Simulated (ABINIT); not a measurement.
# WN2 (P-6m2): a self-consistent loop beyond G0W0, cycle by cycle, part 2 of 2

How far does self-consistency move the gap of WN2 (P-6m2)?

ABINIT 10.8.3; LDA and many-body steps on it, plane waves. Known limits of the many-body steps: not at the basis limit; no spin-orbit coupling; coarse k mesh.

So far. Step 11 (QSGW, cycle 3): Against the cycle before, the gap moves by −0.054 eV.

## (14) QSGW, cycle 4

This step: QSGW on LDA, plane waves, norm-conserving pseudopotentials.

Contents of run.abi:

```
acell 3*1.0 Angstrom
rprim 
  2.916411721865 -0.000000000017 0.000000000000
  -1.458205860918 2.525686639039 0.000000000000
  0.000000000000 0.000000000000 3.901108730000
ntypat 2
znucl 74 7
natom 3
typat 1 2 2
xred 
  0.666666666667 0.333333333333 0.500000000000
  0.000000000000 -0.000000000000 0.818249040000
  0.000000000000 -0.000000000000 0.181750960000
pp_dirpath "pseudos"
pseudos "W.upf, N.upf"
ecut 36
ngkpt 3 3 4
nshiftk 1
shiftk 0 0 0
kptopt 1
chksymbreak 0
istwfk *1
occopt 1
irdwfk 1
optdriver 4
nband 23
gwcalctyp 28
ecutsigx 36
symsigma 0
nkptgw 9
kptgw 
  0.0000000000 0.0000000000 0.0000000000
  0.3333333333 0.0000000000 0.0000000000
  0.3333333333 0.3333333333 0.0000000000
  0.0000000000 0.0000000000 0.2500000000
  0.3333333333 0.0000000000 0.2500000000
  0.3333333333 0.3333333333 0.2500000000
  0.0000000000 0.0000000000 0.5000000000
  0.3333333333 0.0000000000 0.5000000000
  0.3333333333 0.3333333333 0.5000000000
bdgw 
  6 18
  6 18
  6 18
  6 18
  6 18
  6 18
  6 18
  6 18
  6 18
ecuteps 3.2
irdscr 1
ppmodel 1
irdqps 1
rhoqpmix 0.3
indata_prefix "in"
outdata_prefix "out"
tmpdata_prefix "tmp"
```

Run with:

```bash
$ OMP_NUM_THREADS=1 mpirun -n 4 abinit run.abi > log
```

Wall time 11 s (4 MPI ranks of Arm Neoverse V1, shared host); peak memory 0.54 GiB; 46 s of CPU time.

Numbers from this step:

```yaml
quasiparticle_gap_on_the_mesh: 1.827 eV
gap_of_the_density_functional_on_the_mesh: 1.260 eV
k_of_the_valence_top: 0.3333, 0.3333, 0.5
k_of_the_conduction_bottom: 0.3333, 0.3333, 0
least_direct_quasiparticle_gap_on_the_computed_points: 2.204 eV
```

Against the cycle before, the gap moves by −0.025 eV.

## (15) Screening, 3×3×4 mesh, 23 bands, screening to 87.1 eV

This step: RPA screening on LDA, plane waves, norm-conserving pseudopotentials.

Contents of run.abi:

```
acell 3*1.0 Angstrom
rprim 
  2.916411721865 -0.000000000017 0.000000000000
  -1.458205860918 2.525686639039 0.000000000000
  0.000000000000 0.000000000000 3.901108730000
ntypat 2
znucl 74 7
natom 3
typat 1 2 2
xred 
  0.666666666667 0.333333333333 0.500000000000
  0.000000000000 -0.000000000000 0.818249040000
  0.000000000000 -0.000000000000 0.181750960000
pp_dirpath "pseudos"
pseudos "W.upf, N.upf"
ecut 36
ngkpt 3 3 4
nshiftk 1
shiftk 0 0 0
kptopt 1
chksymbreak 0
istwfk *1
occopt 1
irdwfk 1
optdriver 3
nband 23
ecuteps 3.2
inclvkb 2
awtr 1
symchi 1
gwcalctyp 28
mbpt_sciss 0.880 eV
nqptdm 1
qptdm 
  0 0 0
indata_prefix "in"
outdata_prefix "out"
tmpdata_prefix "tmp"
```

It took 2.7 s on 4 MPI ranks; peak memory 0.1 GiB; 11 s of CPU time.

This step gave:

| Quantity | Value |
| --- | --- |
| ε∞ with local fields, on this mesh, along the program's q direction | 14.19 |
| the same without local fields | 15.01 |
| plasma frequency | 33.94 eV |
| plane waves in the screening matrix | 53 |

This screening uses the functional's bands under a rigid shift, the mean opening of the cycle before.

## (16) Screening, 3×3×4 mesh, 23 bands, screening to 87.1 eV

This step: RPA screening on LDA from quasiparticle energies and orbitals, plane waves, norm-conserving pseudopotentials.

run.abi: that of step 15 with these lines changed.

```diff
@@ -30,7 +30,14 @@
 symchi 1
+irdqps 1
 gwcalctyp 28
-mbpt_sciss 0.880 eV
-nqptdm 1
+nqptdm 8
 qptdm 
-  0 0 0
+  0.3333333333 0.0000000000 0.0000000000
+  0.3333333333 0.3333333333 0.0000000000
+  0.0000000000 0.0000000000 0.2500000000
+  0.3333333333 0.0000000000 0.2500000000
+  0.3333333333 0.3333333333 0.2500000000
+  0.0000000000 0.0000000000 0.5000000000
+  0.3333333333 0.0000000000 0.5000000000
+  0.3333333333 0.3333333333 0.5000000000
 indata_prefix "in"
```

Contents of mrgscr.stdin:

```
2
merged
q0_SCR
out_SCR
1
```

Run with:

```bash
$ OMP_NUM_THREADS=1 mpirun -n 4 abinit run.abi > log; mrgscr < mrgscr.stdin
```

Elapsed: 3 s, on 4 MPI ranks; peak memory 0.09 GiB.

Numbers from this step:

* plasma frequency: 33.94 eV
* plane waves in the screening matrix: 53

This screening reads the quasiparticle levels of the cycle before.

## (17) QSGW, cycle 5

This step: QSGW on LDA, plane waves, norm-conserving pseudopotentials.

run.abi: that of step 16 with these lines changed.

```diff
@@ -24,12 +24,10 @@
 irdwfk 1
-optdriver 3
+optdriver 4
 nband 23
-ecuteps 3.2
-inclvkb 2
-awtr 1
-symchi 1
-irdqps 1
 gwcalctyp 28
-nqptdm 8
-qptdm 
+ecutsigx 36
+symsigma 0
+nkptgw 9
+kptgw 
+  0.0000000000 0.0000000000 0.0000000000
   0.3333333333 0.0000000000 0.0000000000
@@ -42,2 +40,17 @@
   0.3333333333 0.3333333333 0.5000000000
+bdgw 
+  6 18
+  6 18
+  6 18
+  6 18
+  6 18
+  6 18
+  6 18
+  6 18
+  6 18
+ecuteps 3.2
+irdscr 1
+ppmodel 1
+irdqps 1
+rhoqpmix 0.3
 indata_prefix "in"
```

Run with:

```bash
$ OMP_NUM_THREADS=1 mpirun -n 4 abinit run.abi > log
```

Run time: 12 s. Hardware: 4 MPI ranks; peak memory 0.54 GiB.

Numbers from this step:

```
quasiparticle gap on the mesh                         : 1.831 eV
gap of the density functional on the mesh             : 1.260 eV
k of the valence top                                  : 0.3333, 0.3333, 0.5
k of the conduction bottom                            : 0.3333, 0.3333, 0
least direct quasiparticle gap on the computed points : 2.197 eV
```

Against the cycle before, the gap moves by +0.004 eV.

## (18) Side by side

Times are wall times on 4 MPI ranks of Arm Neoverse V1, shared host, good to a factor of about two. A run's time includes the screening step that it read.

| run | mesh | bands | screening cutoff (eV) | DFT gap (eV) | gap on the mesh (eV) | direct (eV) | ε∞ used | time |
| --- | --- | --- | --- | --- | --- | --- | --- | --- |
| G0W0 | 3×3×4 | 23 | 87.1 | 1.260 | 1.802 | 2.044 | 17.17 | 6.1 s |
| QSGW, cycle 1 | 3×3×4 | 23 | 87.1 | 1.260 | 1.900 | 2.129 | 17.17 | 15 s |
| QSGW, cycle 2 | 3×3×4 | 23 | 87.1 | 1.260 | 1.906 | 2.221 | 14.21 | 17 s |
| QSGW, cycle 3 | 3×3×4 | 23 | 87.1 | 1.260 | 1.852 | 2.218 | 14.13 | 17 s |
| QSGW, cycle 4 | 3×3×4 | 23 | 87.1 | 1.260 | 1.827 | 2.204 | 14.16 | 17 s |
| QSGW, cycle 5 | 3×3×4 | 23 | 87.1 | 1.260 | 1.831 | 2.197 | 14.19 | 17 s |

## (19) Results

```json
{
 "G0W0": "1.802 eV",
 "QSGW, cycle 1": "1.900 eV",
 "QSGW, cycle 2": "1.906 eV",
 "QSGW, cycle 3": "1.852 eV",
 "QSGW, cycle 4": "1.827 eV",
 "QSGW, cycle 5": "1.831 eV",
 "known limits": "not at the basis limit; no spin-orbit coupling; coarse k mesh"
}
```

In words: Only the bands that the input lists are updated; the others, empty or deep, keep the functional's energies or take a rigid shift. QSGW ends at 1.83 eV, +0.03 eV from G0W0, after 5 cycles that took 80 s beside the first screening; the last moved the gap by 0.004 eV. Bands and cutoff are finite, so the gap is not at the basis limit. The miss can reach some tenths of an eV and take either sign; the mesh is an error of its own. A denser mesh or path gives a starting gap of 1.18 eV: the GW mesh misses a band edge, so its gaps are not the fundamental one. The 3×3×4 mesh is coarse for this cell, which bears on the long-range parts of exchange and screening. In the updated screening the q = 0 part is built from Kohn-Sham bands under a rigid shift, the other q from the quasiparticle levels. The many-body steps are scalar-relativistic: spin-orbit coupling is not in them.

[Paths, hosts, dates, memory and timing lines, banners, echoed tables and standing remarks are left out of the program output.]

[Logs are printed without paths, hosts, clocks, repeated set-up lines and the standing remarks that a program may print on its own settings, such as how far it seeks lower states.]

[Runs of the session that timed out or met a known fault of the program may be left out.]

[Hosts, paths, dates, database ids (printed as entryN), source tags and the programs' standing remarks are cut or masked in the printed files.]

[G0W0 gaps are taken among the corrected bands and points alone; a level outside them can change the order at an edge.]

[Where the unnamed code stands beside ABINIT at settings called matched, ABINIT's density can come from a denser mesh and the files from another edition; pairs whose starting gaps differed by over 0.03 eV were left out, so agreement reads better than it is.]
